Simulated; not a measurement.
# Where V_N (site 2) puts its levels in the gap of Be3N2 (P6_3/mmc)

Wanted: the transition levels of a vacancy in Be3N2 (P6_3/mmc), from a cell of 120 host atoms with 1 N taken out.

Method: place-levels on PBEsol runs: charge-transition levels and formation energies with image-charge correction and potential alignment at the atomic sites.

## 1. The starting structure

The cell holds 119 atoms: 72 Be and 47 N. Cell: a = 9.829 Å, b = 9.829 Å, c = 9.710 Å, α = 90.0°, β = 90.0°, γ = 120.0°. It derives from Be3N2 (space group P6_3/mmc). Nearest the centre at fractional (0.500, 0.667, 0.750): Be106 at 1.64 Å, Be48 at 1.64 Å, Be107 at 1.64 Å, Be97 at 1.67 Å, Be94 at 1.67 Å, N118 at 2.84 Å, N30 at 2.84 Å, N119 at 2.84 Å.

The host's dielectric constants go in as inputs: (4.54, 4.54, 5.47) for the electrons alone, (11.71, 11.71, 32.82) with the ions, from a response run on this crystal (DFPT, PBEsol) at that run's own cell.

The cell's shortest repeat is 9.7 Å.

## 2. Charge states

Levels follow from differences of total energies between charge states, each relaxed by itself.

Random displacements of about 0.05 Å break the site symmetry at the start, so that the relaxation can reach a distorted minimum if there is one. Forces are taken at one point at (¼, ¼, ¼). The cell holds 1 electron fewer than the neutral one, with a uniform background that keeps it neutral on the whole.

The sampling was tested on the host first: at the k-points planned (1x1x1 shifted 0.25 0.25 0.25) its energy lies -0.001 eV an atom from the dense-mesh value, under the bound of 0.02 eV set for this test; that bounds the host's error, not the defect's.

One state's input; the others differ in charge, spin, start and seed, and in occupations where the table says so.

Contents of qp1.relax/input.yaml:

```yaml
crystal:
  lattice:
    - [4.25594168, 2.45716908, 0.0]
    - [-4.25594168, 2.45716908, 0.0]
    - [0.0, 0.0, 9.71005664]
  atoms:
    - { symbol: Be, position: [0.0, 0.66666667, 0.07824696] }
    - { symbol: Be, position: [0.33333333, 0.33333333, 0.07824696] }
    - { symbol: Be, position: [0.66666667, 0.0, 0.07824696] }
    - { symbol: Be, position: [0.0, 0.33333333, 0.57824696] }
    - { symbol: Be, position: [0.33333333, 0.0, 0.57824696] }
    - { symbol: Be, position: [0.66666667, 0.66666667, 0.57824696] }
    - { symbol: Be, position: [0.0, 0.33333333, 0.92175304] }
    - { symbol: Be, position: [0.33333333, 0.0, 0.92175304] }
    - { symbol: Be, position: [0.66666667, 0.66666667, 0.92175304] }
    - { symbol: Be, position: [0.0, 0.66666667, 0.42175304] }
    - { symbol: Be, position: [0.33333333, 0.33333333, 0.42175304] }
    - { symbol: Be, position: [0.66666667, 0.0, 0.42175304] }
    - { symbol: Be, position: [0.0, 0.0, 0.25] }
    - { symbol: Be, position: [0.33333333, 0.66666667, 0.25] }
    - { symbol: Be, position: [0.66666667, 0.33333333, 0.25] }
    - { symbol: Be, position: [0.0, 0.0, 0.75] }
    - { symbol: Be, position: [0.33333333, 0.66666667, 0.75] }
    - { symbol: Be, position: [0.66666667, 0.33333333, 0.75] }
    - { symbol: "N", position: [0.0, 0.0, 0.0] }
    - { symbol: "N", position: [0.33333333, 0.66666667, 0.0] }
    - { symbol: "N", position: [0.66666667, 0.33333333, 0.0] }
    - { symbol: "N", position: [0.0, 0.0, 0.5] }
    - { symbol: "N", position: [0.33333333, 0.66666667, 0.5] }
    - { symbol: "N", position: [0.66666667, 0.33333333, 0.5] }
    - { symbol: "N", position: [0.0, 0.66666667, 0.25] }
    - { symbol: "N", position: [0.33333333, 0.33333333, 0.25] }
    - { symbol: "N", position: [0.66666667, 0.0, 0.25] }
    - { symbol: "N", position: [0.0, 0.33333333, 0.75] }
    - { symbol: "N", position: [0.33333333, 0.0, 0.75] }
    - { symbol: "N", position: [0.66666667, 0.66666667, 0.75] }
  supercell: [2, 2, 1]
  defects: [{ vacancy: 117 }]
total_charge: 1
basis:
  ecutwfc: 420
  xc_grid: 2
hamiltonian:
  xc: pbesol
kpoints:
  mp_grid: { grid: [1, 1, 1], shift: [0.25, 0.25, 0.25] }
scf:
  occupations: { method: fixed }
  max_iter: 100
output:
  forces: true
  charged_corrections:
    epsilon: [4.54, 4.54, 5.47]
    static_epsilon: [11.71, 11.71, 32.82]
relax:
  f_tol: 0.02
  max_steps: 80
  random_displacement: { amplitude: 0.05, seed: 573 }
checkpoint:
  write: "../qp1.relax.run"
  compress: false
  write_wavefunctions: true
  write_every: 100000
```

Command:

```bash
dft run input.yaml --threads 4 --pin off --max-ram 7536MiB --backend cpu --events-out ev --progress --plain --runs-dir out
```

The relaxed structure is kept and the sampling changed to a 2×2×2 shifted mesh.

The run of this state that the levels use, under PBEsol:

Contents of qp1.point/input.yaml:

```yaml
crystal:
  checkpoint: "../qp1.relax.run"
  host: checkpoint
total_charge: 1
basis:
  ecutwfc: 420
  xc_grid: 2
hamiltonian:
  xc: pbesol
kpoints:
  mp_grid: { grid: [2, 2, 2], shift: [0.5, 0.5, 0.5] }
scf:
  occupations: { method: fermi_dirac, width: 0.01 }
  max_iter: 100
output:
  forces: true
  eigenvalues: true
  charged_corrections:
    epsilon: [4.54, 4.54, 5.47]
    static_epsilon: [11.71, 11.71, 32.82]
    defect_position: [0.5, 0.666667, 0.75]
  eigenstates: { localisation: true }
  populations: true
  band_densities: [{ bands: [v1, v1] }, { bands: [c1, c1] }]
  write_density: true
  write_potential: true
  volumetric_format: npy
checkpoint:
  read: "../qp1.relax.run"
  write: "../qp1.point.run"
  compress: false
  write_wavefunctions: false
  write_every: 100000
```

Relaxations under PBEsol at one point at (¼, ¼, ¼); times on 4 threads of Arm Neoverse V2, shared host:

```csv
charge,moment (μB),occupations,outcome,steps,largest displacement against the far atoms (Å),time
0,1,fixed,converged,6,0.20,2.6 min
+1,0,fixed,converged,10,0.23,1.9 min
+2,1,fixed,converged,8,0.40,3.9 min
+3,0,fixed,converged,12,0.55,2.8 min
```

Single points under PBEsol at a 2×2×2 shifted mesh; times on 4 threads of Arm Neoverse V2, shared host:

```csv
charge,moment (μB),occupations,outcome,time
0,1,fermi-dirac,converged,4.8 min
+1,0,fermi-dirac,converged,2 min
+2,1,fermi-dirac,converged,3.9 min
+3,0,fermi-dirac,converged,1.9 min
```

Distances (Å) from the ideal centre to the nearest atoms after relaxation with PBEsol:

```csv
charge,moment (μB),1.,2.,3.,4.,5.,6.
0,1,Be 1.44,Be 1.44,Be 1.45,Be 1.82,Be 1.83,N 2.77
+1,0,Be 1.62,Be 1.63,Be 1.63,Be 1.79,Be 1.79,N 2.80
+2,1,Be 1.81,Be 1.81,Be 1.82,Be 1.87,Be 1.91,N 2.76
+3,0,Be 1.99,Be 2.00,Be 2.00,Be 2.01,Be 2.05,N 2.75
```

## 3. Placing the levels, PBEsol

A charged cell interacts with its images and the background, and its potential has another zero than the host's. place-levels removes the first by a point-charge model, screened by the static dielectric constant since the ions have relaxed around the charge, and the second by comparing potentials at atoms far from the defect.

The host is a run of the defect-free crystal in the same cutoffs, grids and k-points, so that basis and sampling errors cancel in part in the differences. Its band edges come from a run of the primitive cell that searches the zone for them. The host is run in a cell of 30 atoms on a matching mesh. Chemical potentials are energies per atom of N (N2 molecule), run with the same functional and cutoff.

Contents of levels.point.yaml:

```yaml
host:
  run: host.point.run
  levels_from: { run: edges.point.run }
states: [q0_M1.point.run, qp1.point.run, qp2_M1.point.run, qp3.point.run]
geometry_from:
  q0_M1.point.run: q0_M1.relax.run
  qp1.point.run: qp1.relax.run
  qp2_M1.point.run: qp2_M1.relax.run
  qp3.point.run: qp3.relax.run
  host.point.run: host.relax.run
chemical_potentials:
  "N":
    energy: -378.471758
    dataset: "<sha256 of the dataset>"
epsilon: [4.54, 4.54, 5.47]
static_epsilon: [11.71, 11.71, 32.82]
vertical:
  - { from: qp1.point.run, to: qp1.point_neutral.run }
  - { from: qp2_M1.point.run, to: qp2_M1.point_neutral.run }
  - { from: qp3.point.run, to: qp3.point_neutral.run }
```

Command:

```bash
dft place-levels levels.point.yaml -- --threads 4 --pin off --max-ram 7536MiB
```

Numbers of over 12 decimals in the logs are rounded to 6 here.

The program printed:

```text
[... repeated set-up lines and file paths are left out, and long positions are rounded to six places ...]
(+3/+2) 0.056 eV above the valence edge, 3.191 eV under the conduction edge
(+2/+1) 0.221 eV above the valence edge, 3.027 eV under the conduction edge
(+1/0) 2.839 eV above the valence edge, 0.408 eV under the conduction edge
formation energy of charge +3: +2.667 eV with the Fermi level at the valence edge
formation energy of charge +2: +2.724 eV with the Fermi level at the valence edge
formation energy of charge +1: +2.944 eV with the Fermi level at the valence edge
formation energy of charge 0: +5.783 eV with the Fermi level at the valence edge
vertical +1 to 0: no energy, since no alignment is typed
  the change from vertical[0].from (qp1.point.run) to vertical[0].to (qp1.point_neutral.run): by its potential at epsilon [4.54, 4.54, 5.47] it stands at 0.497 0.664 0.752, with an rms radius of about 3.3 Å (1.7 1.7 2.3 Å across the planes of the cell's [...]
vertical +2 to 0: no energy, since no alignment is typed
  the change from vertical[1].from (qp2_M1.point.run) to vertical[1].to (qp2_M1.point_neutral.run): by its potential at epsilon [4.54, 4.54, 5.47] it stands at 0.500 0.666 0.758, with an rms radius of about 3.3 Å (1.8 1.8 2.0 Å across the planes of the cell's [...]
vertical +3 to 0: no energy, since no alignment is typed
  the change from vertical[2].from (qp3.point.run) to vertical[2].to (qp3.point_neutral.run): by its potential at epsilon [4.54, 4.54, 5.47] it stands at 0.499 0.666 0.766, with an rms radius of about 2.8 Å (1.6 1.6 1.8 Å across the planes of the cell's [...]
  edges by pbesol of host.levels_from (edges.point.run), its mesh sampled to repeats of 29.13 Å (the valence edge +0.143 eV and the conduction edge -0.627 eV from those of the host's own run), gap 3.247 eV; the host is sampled to repeats of 19.66 Å
  the defect's cells are sampled to repeats of 19.66 Å, like sampling
  charge +3: -24449.3887 eV with its correction of +1.051 eV, at epsilon [11.71, 11.71, 32.82], aligned at sites: -0.0224 eV, mean over 63 atomic sites at or beyond 4.86 Å from the defect at [0.5000, 0.6667, 0.7500], with +0.091613 for the charge's moments [...]
  charge +2: -24441.3775 eV with its correction of +0.282 eV, at epsilon [11.71, 11.71, 32.82], aligned at sites: -0.1076 eV, mean over 63 atomic sites at or beyond 4.86 Å from the defect at [0.5000, 0.6667, 0.7500], with +0.000000 for the charge's moments [...]
  charge +1: -24433.2019 eV with its correction of +0.027 eV, at epsilon [11.71, 11.71, 32.82], aligned at sites: -0.0976 eV, mean over 63 atomic sites at or beyond 4.86 Å from the defect at [0.5000, 0.6667, 0.7500], with +0.000000 for the charge's moments [...]
  charge 0: +0.000 eV for its dipole among its images, +0.000 omitted
  of states[3] (qp3.point.run): it parts from the run at its places by a charge that spreads by about 1.6 Å along one vector (1.5 Å or more is wide), by its potential at epsilon [4.54, 4.54, 5.47], taken for that of held ions (one typed too small widens it), [...]
  of states[2] (qp2_M1.point.run): it parts from the run at its places by a charge that spreads by about 1.8 Å along one vector (1.5 Å or more is wide), by its potential at epsilon [4.54, 4.54, 5.47], taken for that of held ions (one typed too small widens [...]
  of states[1] (qp1.point.run): it parts from the run at its places by a charge that spreads by about 2.3 Å along one vector (1.7 Å or more is wide), by its potential at epsilon [4.54, 4.54, 5.47], taken for that of held ions (one typed too small widens it), [...]
  of vertical[0].from (qp1.point.run): its displacements don't fall off away from the defect: farther atoms stand 0.041 Å off the host's places. [...]
  of vertical[0].to (qp1.point_neutral.run): its displacements don't fall off away from the defect: farther atoms stand 0.041 Å off the host's places. [...]
  of vertical[1].from (qp2_M1.point.run): its displacements don't fall off away from the defect: farther atoms stand 0.055 Å off the host's places. [...]
  vertical[1].to (qp2_M1.point_neutral.run): levels filled in part (TS 0.004 eV): its energy is of no whole electron's
  of vertical[1].to (qp2_M1.point_neutral.run): its displacements don't fall off away from the defect: farther atoms stand 0.055 Å off the host's places. [...]
  of vertical[2].from (qp3.point.run): its displacements don't fall off away from the defect: farther atoms stand 0.068 Å off the host's places. [...]
  vertical[2].to (qp3.point_neutral.run): levels filled in part (TS 0.005 eV): its energy is of no whole electron's
  of vertical[2].to (qp3.point_neutral.run): its displacements don't fall off away from the defect: farther atoms stand 0.068 Å off the host's places. [...]
```

Wall time 0.6 s (4 threads of Arm Neoverse V2, shared host).

Under PBEsol the gap is 3.25 eV, (+3/+2) 0.06, (+2/+1) 0.22, (+1/0) 2.84 eV.

Levels between the charges placed, in eV above the valence top:

```csv
,gap (eV),(+3/+2),(+2/+1),(+1/0)
PBEsol,3.25,0.06,0.22,2.84
```

Corrections by state:

```csv
charge,moment (μB),image terms and alignment (eV),band filling (eV),ε used,"over the lowest of its charge, as the program ranks them, band filling apart (eV)"
+3,0.0,1.051,-,"principal values (11.71, 11.71, 32.82)",0.000
+2,1.0,0.282,-,"principal values (11.71, 11.71, 32.82)",0.000
+1,0.0,0.027,-,"principal values (11.71, 11.71, 32.82)",0.000
0,1.0,0.000,-,-,0.000
```

The charged structures listed were also run neutral, and place-levels reads from each pair, by the potential or the spins, how wide the charge is by which they differ; that can be the carrier of either run.

```csv
charge,rms radius (Å),spread where it is widest against the cell (Å),wide from (Å),reading
+3,2.8,1.58,1.47,wide
+2,3.3,1.84,1.47,wide
+1,3.3,2.35,1.68,wide
```

The neutral runs of these pairs need not share the spin of the lowest neutral state, and very wide values only mean spread over the cell.

From the program's caveats on the states, each cut to its opening words:

- charge +3: it parts from the run at its places by a charge that spreads by about 1.6 Å along one vector (1.5 Å or more is wide), by its potential at epsilon [4.54, 4.54, [...]
- charge +3: its alignment with the host at atomic sites is doubtful: the mean over the far sites moves by -0.0643 eV from their farther parts to their nearer, more than [...]
- charge +3: the far atoms show a dipole or second moment of the defect's charge, for which the correction takes or leaves out 0.275 eV: further moments aren't read, and [...]
- charge +3: its displacements don't fall off away from the defect: farther atoms stand 0.068 Å off the host's places
- charge +2 (1 μB): it parts from the run at its places by a charge that spreads by about 1.8 Å along one vector (1.5 Å or more is wide), by its potential at epsilon [4.54, 4.54, [...]
- charge +2 (1 μB): its displacements don't fall off away from the defect: farther atoms stand 0.055 Å off the host's places
- charge +1: it parts from the run at its places by a charge that spreads by about 2.3 Å along one vector (1.7 Å or more is wide), by its potential at epsilon [4.54, 4.54, [...]
- charge +1: its displacements don't fall off away from the defect: farther atoms stand 0.041 Å off the host's places

Chemical potentials of the elements' reference phases, run alike. Formation energies (elemental references), with the Fermi level at the valence top and at the conduction bottom (gap 3.25 eV):

```csv
charge,at valence top (eV),at conduction bottom (eV),correction included (eV)
+3,2.67,12.41,1.05
+2,2.72,9.22,0.28
+1,2.94,6.19,0.03
0,5.78,5.78,0.00
```

Fermi level (eV), lowest formation energy (eV) and a bar from the least value:
```
     0.00       2.67 
     0.29       3.24 ######
     0.59       3.53 ########
     0.88       3.83 ###########
     1.18       4.12 ##############
     1.47       4.42 #################
     1.77       4.72 ####################
     2.07       5.01 #######################
     2.36       5.31 #########################
     2.66       5.60 ############################
     2.95       5.78 ##############################
     3.25       5.78 ##############################
```

## 4. Effect of the sampling

The relaxations' own energies give the levels at their sampling, for comparison.

Contents of levels.relax_mesh.yaml:

```yaml
host:
  run: host.relax.run
  levels_from: { run: edges.relax.run }
states: [q0_M1.relax.run, qp1.relax.run, qp2_M1.relax.run, qp3.relax.run]
chemical_potentials:
  "N":
    energy: -378.471758
    dataset: "<sha256 of the dataset>"
```

Command:

```bash
dft place-levels levels.relax_mesh.yaml -- --threads 4 --pin off --max-ram 7536MiB
```

The program printed:

```text
(+3/+2) 0.060 eV above the valence edge, 3.187 eV under the conduction edge
(+2/+1) 0.226 eV above the valence edge, 3.021 eV under the conduction edge
(+1/0) 2.839 eV above the valence edge, 0.408 eV under the conduction edge
formation energy of charge +3: +2.670 eV with the Fermi level at the valence edge
formation energy of charge +2: +2.731 eV with the Fermi level at the valence edge
formation energy of charge +1: +2.957 eV with the Fermi level at the valence edge
formation energy of charge 0: +5.796 eV with the Fermi level at the valence edge
  edges by pbesol of host.levels_from (edges.relax.run), its mesh sampled to repeats of 29.13 Å (the valence edge +0.273 eV and the conduction edge -1.053 eV from those of the host's own run), gap 3.247 eV; the host is sampled to repeats of 13.82 Å
[... the lines on each state left out ...]
```

The job ended after 0.2 s (4 threads).

Levels between neighbouring charges, in eV above the valence top:

```csv
,gap (eV),(+3/+2),(+2/+1),(+1/0)
"one point at (¼, ¼, ¼)",3.25,0.06,0.23,2.84
a 2×2×2 shifted mesh,3.25,0.06,0.22,2.84
```

Going from one point at (¼, ¼, ¼) to a 2×2×2 shifted mesh moves the levels that carry no band-filling term by up to 0.01 eV and formation energies against the elements by up to 0.01 eV.

[end of part 1 of 2]

[Logs are printed without paths, hosts, clocks, repeated set-up lines and the standing remarks that a program may print on its own settings, such as how far it seeks lower states.]

[Hosts, paths, dates, database ids (printed as entryN), source tags and the programs' standing remarks are cut or masked in the printed files.]

[Where a table of states has a column of steps, it counts the stored structures, which are thinned; the runs took as many ionic steps or more.]

[A defect's name tells the site on which it was built; relaxed atoms can leave that site.]

[For some hosts the program warned that the k-mesh of the response run may be too coarse for force constants and the static dielectric constant; such warnings are not shown here.]
